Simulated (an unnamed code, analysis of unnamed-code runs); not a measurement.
# FePO4 (P3_121): a line between two Fe sites for an added electron

Question: does an added electron stay on the Fe atom where it is started in FePO4 (P3_121), and if so, how high is the barrier for a hop to another Fe site nearby? Model: a cell of 72 host atoms.

Calculated with the unnamed code; plane-wave PAW DFT, PBEsol+U; relaxation of all atoms of a supercell at fixed charge in a uniform background.

This is a report of a sequence of runs, with most program output left out.

In doubt: warnings of the run leave room for a lower electronic state (steps 3, 4), so energies may not be the lowest and differences between runs may mislead.

### Step 1. The starting structure

The cell holds 72 atoms: 12 Fe, 12 P and 48 O. Cell: a = 10.166 Å, b = 10.166 Å, c = 11.334 Å, α = 90.0°, β = 90.0°, γ = 120.0°. It derives from FePO4 (space group P3_121). Nearest the centre at fractional (0.385, 0.750, 0.833): O30 at 1.68 Å, O63 at 1.75 Å, O32 at 2.19 Å, P24 at 2.22 Å, Fe56 at 2.28 Å, Fe19 at 2.28 Å, O33 at 2.66 Å, O35 at 2.89 Å.

Hubbard terms: Fe d 5.0 eV. They were chosen, not fitted, to curb self-interaction in the shells named, the trial site's among them. The two sites are Fe56 and Fe19. The cell's shortest repeat is 10.2 Å. The host's moments were started ferromagnetic, high spin; both sites carry the same spin direction.

### Step 2. The cell without the carrier

The neutral cell is relaxed first, from small random displacements, so that bond lengths and moments with the carrier can be set beside those of a relaxed cell without it.

File neutral.relax/input.yaml:

```yaml
crystal:
  lattice:
    - [10.16589342, -6.0e-08, 0.0]
    - [-5.08294666, 8.80392198, 0.0]
    - [0.0, 0.0, 11.33378102]
  atoms:
    - { symbol: Fe, position: [0.270365, 0.270365, 0.0], spin: 5.0 }
    - { symbol: Fe, position: [0.0, 0.229635, 0.666667], spin: 5.0 }
    - { symbol: Fe, position: [0.229635, 0.0, 0.333333], spin: 5.0 }
    - { symbol: P, position: [0.270849, 0.270849, 0.5] }
    - { symbol: P, position: [0.0, 0.229151, 0.166667] }
    - { symbol: P, position: [0.229151, 0.0, 0.833333] }
    - { symbol: O, position: [0.131249, 0.205709, 0.125047] }
    - { symbol: O, position: [0.294291, 0.42554, 0.458381] }
    - { symbol: O, position: [0.07446, 0.368751, 0.791714] }
    - { symbol: O, position: [0.42554, 0.294291, 0.541619] }
    - { symbol: O, position: [0.368751, 0.07446, 0.208286] }
    - { symbol: O, position: [0.205709, 0.131249, 0.874953] }
    - { symbol: O, position: [0.208085, 0.157665, 0.396166] }
    - { symbol: O, position: [0.342335, 0.05042, 0.7295] }
    - { symbol: O, position: [0.44958, 0.291915, 0.062833] }
    - { symbol: O, position: [0.05042, 0.342335, 0.2705] }
    - { symbol: O, position: [0.291915, 0.44958, 0.937167] }
    - { symbol: O, position: [0.157665, 0.208085, 0.603834] }
    - { symbol: Fe, position: [0.270365, 0.770365, 0.0], spin: 5.0 }
    - { symbol: Fe, position: [0.0, 0.729635, 0.666667], spin: 5.0 }
    - { symbol: Fe, position: [0.229635, 0.5, 0.333333], spin: 5.0 }
    - { symbol: P, position: [0.270849, 0.770849, 0.5] }
    - { symbol: P, position: [0.0, 0.729151, 0.166667] }
    - { symbol: P, position: [0.229151, 0.5, 0.833333] }
    - { symbol: O, position: [0.131249, 0.705709, 0.125047] }
    - { symbol: O, position: [0.294291, 0.92554, 0.458381] }
    - { symbol: O, position: [0.07446, 0.868751, 0.791714] }
    - { symbol: O, position: [0.42554, 0.794291, 0.541619] }
    - { symbol: O, position: [0.368751, 0.57446, 0.208286] }
    - { symbol: O, position: [0.205709, 0.631249, 0.874953] }
    - { symbol: O, position: [0.208085, 0.657665, 0.396166] }
    - { symbol: O, position: [0.342335, 0.55042, 0.7295] }
    - { symbol: O, position: [0.44958, 0.791915, 0.062833] }
    - { symbol: O, position: [0.05042, 0.842335, 0.2705] }
    - { symbol: O, position: [0.291915, 0.94958, 0.937167] }
    - { symbol: O, position: [0.157665, 0.708085, 0.603834] }
    - { symbol: Fe, position: [0.770365, 0.270365, 0.0], spin: 5.0 }
    - { symbol: Fe, position: [0.5, 0.229635, 0.666667], spin: 5.0 }
    - { symbol: Fe, position: [0.729635, 0.0, 0.333333], spin: 5.0 }
    - { symbol: P, position: [0.770849, 0.270849, 0.5] }
    - { symbol: P, position: [0.5, 0.229151, 0.166667] }
    - { symbol: P, position: [0.729151, 0.0, 0.833333] }
    - { symbol: O, position: [0.631249, 0.205709, 0.125047] }
    - { symbol: O, position: [0.794291, 0.42554, 0.458381] }
    - { symbol: O, position: [0.57446, 0.368751, 0.791714] }
    - { symbol: O, position: [0.92554, 0.294291, 0.541619] }
    - { symbol: O, position: [0.868751, 0.07446, 0.208286] }
    - { symbol: O, position: [0.705709, 0.131249, 0.874953] }
    - { symbol: O, position: [0.708085, 0.157665, 0.396166] }
    - { symbol: O, position: [0.842335, 0.05042, 0.7295] }
    - { symbol: O, position: [0.94958, 0.291915, 0.062833] }
    - { symbol: O, position: [0.55042, 0.342335, 0.2705] }
    - { symbol: O, position: [0.791915, 0.44958, 0.937167] }
    - { symbol: O, position: [0.657665, 0.208085, 0.603834] }
    - { symbol: Fe, position: [0.770365, 0.770365, 0.0], spin: 5.0 }
    - { symbol: Fe, position: [0.5, 0.729635, 0.666667], spin: 5.0 }
    - { symbol: Fe, position: [0.729635, 0.5, 0.333333], spin: 5.0 }
    - { symbol: P, position: [0.770849, 0.770849, 0.5] }
    - { symbol: P, position: [0.5, 0.729151, 0.166667] }
    - { symbol: P, position: [0.729151, 0.5, 0.833333] }
    - { symbol: O, position: [0.631249, 0.705709, 0.125047] }
    - { symbol: O, position: [0.794291, 0.92554, 0.458381] }
    - { symbol: O, position: [0.57446, 0.868751, 0.791714] }
    - { symbol: O, position: [0.92554, 0.794291, 0.541619] }
    - { symbol: O, position: [0.868751, 0.57446, 0.208286] }
    - { symbol: O, position: [0.705709, 0.631249, 0.874953] }
    - { symbol: O, position: [0.708085, 0.657665, 0.396166] }
    - { symbol: O, position: [0.842335, 0.55042, 0.7295] }
    - { symbol: O, position: [0.94958, 0.791915, 0.062833] }
    - { symbol: O, position: [0.55042, 0.842335, 0.2705] }
    - { symbol: O, position: [0.791915, 0.94958, 0.937167] }
    - { symbol: O, position: [0.657665, 0.708085, 0.603834] }
basis:
  ecutwfc: 420
  xc_grid: 2
hamiltonian:
  xc: pbesol
  hubbard: { sites: [{ species: Fe, l: d, u_eff: 5.0 }] }
kpoints:
  mp_grid: { grid: [1, 1, 1] }
magnetization:
  spin_polarized: true
  initial_magnetization: 60
  spin_locking: { lock_magnetization: hard }
scf:
  occupations: { method: fermi_dirac, width: 0.01 }
  max_iter: 120
  lower_state_search: "off"
output:
  forces: true
relax:
  f_tol: 0.02
  max_steps: 70
  random_displacement: { amplitude: 0.04, seed: 4840 }
checkpoint:
  write: "../neutral.relax.run"
  compress: false
  write_wavefunctions: true
  write_every: 100000
```

Run with:

```sh
$ dft run input.yaml --threads 8 --pin off --max-ram 17899MiB --backend cpu --events-out ev --progress --plain --runs-dir out
```

Wall time 42 s (8 threads of Arm Neoverse V2, shared host); peak memory 2.4 GiB.

The largest displacement from an ideal site is 0.016 Å.

### Step 3. The electron on the first site

The nearest neighbour or neighbours of the site start displaced and the site's starting moment is changed by the carrier's spin, since a carrier doesn't trap itself in the undistorted lattice.

File A.relax/input.yaml:

```yaml
crystal:
  lattice:
    - [10.16589342, -6.0e-08, 0.0]
    - [-5.08294666, 8.80392198, 0.0]
    - [0.0, 0.0, 11.33378102]
  atoms:
    - { symbol: Fe, position: [0.271603, 0.27088, 0.000401], spin: 5.0 }
    - { symbol: Fe, position: [1.5e-05, 0.228612, 0.667148], spin: 5.0 }
    - { symbol: Fe, position: [0.230049, 0.000262, 0.333201], spin: 5.0 }
    - { symbol: P, position: [0.270747, 0.270641, 0.499946] }
    - { symbol: P, position: [0.000514, 0.229163, 0.166684] }
    - { symbol: P, position: [0.229618, 4.0e-05, 0.833523] }
    - { symbol: O, position: [0.13207, 0.205953, 0.125535] }
    - { symbol: O, position: [0.293801, 0.425393, 0.458918] }
    - { symbol: O, position: [0.074426, 0.367849, 0.792397] }
    - { symbol: O, position: [0.425659, 0.294218, 0.541108] }
    - { symbol: O, position: [0.369424, 0.074638, 0.208108] }
    - { symbol: O, position: [0.206911, 0.131767, 0.875015] }
    - { symbol: O, position: [0.207911, 0.157941, 0.395869] }
    - { symbol: O, position: [0.342252, 0.049635, 0.729363] }
    - { symbol: O, position: [0.45115, 0.292708, 0.063188] }
    - { symbol: O, position: [0.050136, 0.341989, 0.270703] }
    - { symbol: O, position: [0.292516, 0.450019, 0.937391] }
    - { symbol: O, position: [0.157976, 0.207307, 0.604] }
    - { symbol: Fe, position: [0.270896, 0.77018, -8.4e-05], spin: 5.0 }
    - { symbol: Fe, position: [6.1e-05, 0.730202, 0.666807], spin: 5.0 }
    - { symbol: Fe, position: [0.229339, 0.500153, 0.333651], spin: 5.0 }
    - { symbol: P, position: [0.271209, 0.77147, 0.500036] }
    - { symbol: P, position: [0.000472, 0.728528, 0.166851] }
    - { symbol: P, position: [0.229189, 0.499557, 0.83341] }
    - { symbol: O, position: [0.131625, 0.705033, 0.125146] }
    - { symbol: O, position: [0.295388, 0.926494, 0.458589] }
    - { symbol: O, position: [0.074533, 0.869018, 0.792353] }
    - { symbol: O, position: [0.420983, 0.798564, 0.533628] }
    - { symbol: O, position: [0.368906, 0.574213, 0.208621] }
    - { symbol: O, position: [0.205719, 0.630924, 0.874644] }
    - { symbol: O, position: [0.208234, 0.658543, 0.396054] }
    - { symbol: O, position: [0.331628, 0.53797, 0.733277] }
    - { symbol: O, position: [0.450111, 0.791543, 0.063028] }
    - { symbol: O, position: [0.050862, 0.841792, 0.270585] }
    - { symbol: O, position: [0.292492, 0.949739, 0.937334] }
    - { symbol: O, position: [0.157946, 0.70889, 0.603737] }
    - { symbol: Fe, position: [0.77109, 0.270418, -8.4e-05], spin: 5.0 }
    - { symbol: Fe, position: [0.499841, 0.229271, 0.666488], spin: 5.0 }
    - { symbol: Fe, position: [0.72973, 0.000533, 0.33314], spin: 5.0 }
    - { symbol: P, position: [0.771512, 0.271277, 0.500445] }
    - { symbol: P, position: [0.50104, 0.229374, 0.166964] }
    - { symbol: P, position: [0.728841, -0.000856, 0.833701] }
    - { symbol: O, position: [0.63212, 0.205678, 0.125393] }
    - { symbol: O, position: [0.795442, 0.426478, 0.459672] }
    - { symbol: O, position: [0.574239, 0.36844, 0.791753] }
    - { symbol: O, position: [0.925924, 0.294329, 0.54228] }
    - { symbol: O, position: [0.869071, 0.074328, 0.20791] }
    - { symbol: O, position: [0.705431, 0.130436, 0.875151] }
    - { symbol: O, position: [0.70923, 0.159183, 0.395932] }
    - { symbol: O, position: [0.841519, 0.049208, 0.729531] }
    - { symbol: O, position: [0.950671, 0.292047, 0.062589] }
    - { symbol: O, position: [0.55131, 0.342075, 0.271053] }
    - { symbol: O, position: [0.792362, 0.449527, 0.936682] }
    - { symbol: O, position: [0.657763, 0.207665, 0.603838] }
    - { symbol: Fe, position: [0.770402, 0.769847, 0.000558], spin: 5.0 }
    - { symbol: Fe, position: [0.499822, 0.729145, 0.666765], spin: 4.0 }
    - { symbol: Fe, position: [0.730506, 0.500218, 0.334021], spin: 5.0 }
    - { symbol: P, position: [0.771273, 0.771493, 0.500033] }
    - { symbol: P, position: [0.500178, 0.728964, 0.16717] }
    - { symbol: P, position: [0.728928, 0.49981, 0.833267] }
    - { symbol: O, position: [0.631626, 0.705604, 0.126091] }
    - { symbol: O, position: [0.794319, 0.926038, 0.458476] }
    - { symbol: O, position: [0.578736, 0.876535, 0.800544] }
    - { symbol: O, position: [0.926244, 0.795596, 0.54154] }
    - { symbol: O, position: [0.869407, 0.573812, 0.20861] }
    - { symbol: O, position: [0.704956, 0.630513, 0.875435] }
    - { symbol: O, position: [0.708796, 0.658284, 0.396248] }
    - { symbol: O, position: [0.841735, 0.550796, 0.729223] }
    - { symbol: O, position: [0.949794, 0.791002, 0.063068] }
    - { symbol: O, position: [0.550054, 0.842245, 0.270908] }
    - { symbol: O, position: [0.792146, 0.949222, 0.937417] }
    - { symbol: O, position: [0.668361, 0.707085, 0.599836] }
total_charge: -1
basis:
  ecutwfc: 420
  xc_grid: 2
hamiltonian:
  xc: pbesol
  hubbard: { sites: [{ species: Fe, l: d, u_eff: 5.0 }] }
kpoints:
  mp_grid: { grid: [1, 1, 1] }
magnetization:
  spin_polarized: true
  initial_magnetization: 59
  spin_locking: { lock_magnetization: hard }
scf:
  occupations: { method: fermi_dirac, width: 0.01 }
  max_iter: 120
  lower_state_search: "off"
output:
  forces: true
relax:
  f_tol: 0.015
  max_steps: 70
  escape_saddle: false
checkpoint:
  write: "../A.relax.run"
  compress: false
  write_wavefunctions: true
  write_every: 100000
```

Wall time 2.9 min (8 threads); peak memory 2.4 GiB; 22 min of CPU time.

Step by step:

```csv
step,energy less that of the first step (eV),largest force component (eV/Å)
1,0.0000,3.3288
2,-0.4250,1.6661
3,-0.6423,0.2151
4,-0.6563,0.1101
5,-0.6643,0.0711
6,-0.6642,0.1513
7,-0.6678,0.0151
8,-0.6685,0.0131
```

Relaxation step 6 was tried and not accepted.

The atoms that moved most (Å):

```csv
atom,dx,dy,dz,length
O64,0.110,0.001,-0.101,0.149
O9,-0.066,-0.080,0.099,0.143
O72,0.074,-0.033,0.105,0.133
O32,-0.009,-0.073,-0.099,0.123
O28,0.097,-0.024,-0.016,0.101
O63,-0.025,-0.085,0.011,0.090
Fe39,0.017,-0.040,0.067,0.080
P58,0.064,-0.025,0.030,0.075
```

The moves above count from the input, in which the site's nearest neighbours were already displaced; the distances below compare with the cell without the carrier.

Distances from Fe56 without and with the electron:

```csv
atom,without (Å),with (Å)
O72,1.87,1.98
O32,1.87,1.98
O28,1.88,1.98
O63,1.88,1.98
```

The largest changes of the moments are -0.46 μB on Fe56, -0.08 μB on O72 and -0.08 μB on O32. The largest part sits on the chosen site.

### Step 4. The electron on the second site

The same start is made on the second site, to get the end of the hop.

File B.relax/input.yaml:

```yaml
crystal:
  lattice:
    - [10.16589342, -6.0e-08, 0.0]
    - [-5.08294666, 8.80392198, 0.0]
    - [0.0, 0.0, 11.33378102]
  atoms:
    - { symbol: Fe, position: [0.271603, 0.27088, 0.000401], spin: 5.0 }
    - { symbol: Fe, position: [1.5e-05, 0.228612, 0.667148], spin: 5.0 }
[... 16 atom lines left out ...]
    - { symbol: Fe, position: [0.270896, 0.77018, -8.4e-05], spin: 4.0 }
[... 4 atom lines left out ...]
    - { symbol: P, position: [0.229189, 0.499557, 0.83341] }
[... 5 atom lines left out ...]
    - { symbol: O, position: [0.201584, 0.622064, 0.866614] }
[... 1 atom line left out ...]
    - { symbol: O, position: [0.34179, 0.549443, 0.729218] }
[... 23 atom lines left out ...]
    - { symbol: Fe, position: [0.499822, 0.729145, 0.666765], spin: 5.0 }
[... 6 atom lines left out ...]
    - { symbol: O, position: [0.574011, 0.867675, 0.792514] }
[... 8 atom lines left out ...]
    - { symbol: O, position: [0.658222, 0.708448, 0.603895] }
total_charge: -1
basis:
  ecutwfc: 420
  xc_grid: 2
hamiltonian:
  xc: pbesol
  hubbard: { sites: [{ species: Fe, l: d, u_eff: 5.0 }] }
kpoints:
  mp_grid: { grid: [1, 1, 1] }
magnetization:
  spin_polarized: true
  initial_magnetization: 59
  spin_locking: { lock_magnetization: hard }
scf:
  occupations: { method: fermi_dirac, width: 0.01 }
  max_iter: 120
  lower_state_search: "off"
output:
  forces: true
relax:
  f_tol: 0.015
  max_steps: 70
  escape_saddle: false
checkpoint:
  write: "../B.relax.run"
  compress: false
  write_wavefunctions: true
  write_every: 100000
```

Run time: 2.8 min. Hardware: 8 threads; peak memory 2.4 GiB; 21 min of CPU time.

Distances from Fe19 without and with the electron:

```csv
atom,without (Å),with (Å)
O33,1.87,1.98
O35,1.87,1.98
O25,1.88,1.99
O30,1.88,1.98
```

The largest changes of the moments are -0.46 μB on Fe19, -0.08 μB on O33 and -0.08 μB on O35. The largest part sits on the chosen site.

(Part 1 of 2 ends here.)

[Logs are printed without paths, hosts, clocks, repeated set-up lines and the standing remarks that a program may print on its own settings, such as how far it seeks lower states.]

[Hosts, paths, dates, database ids (printed as entryN), source tags and the programs' standing remarks are cut or masked in the printed files.]
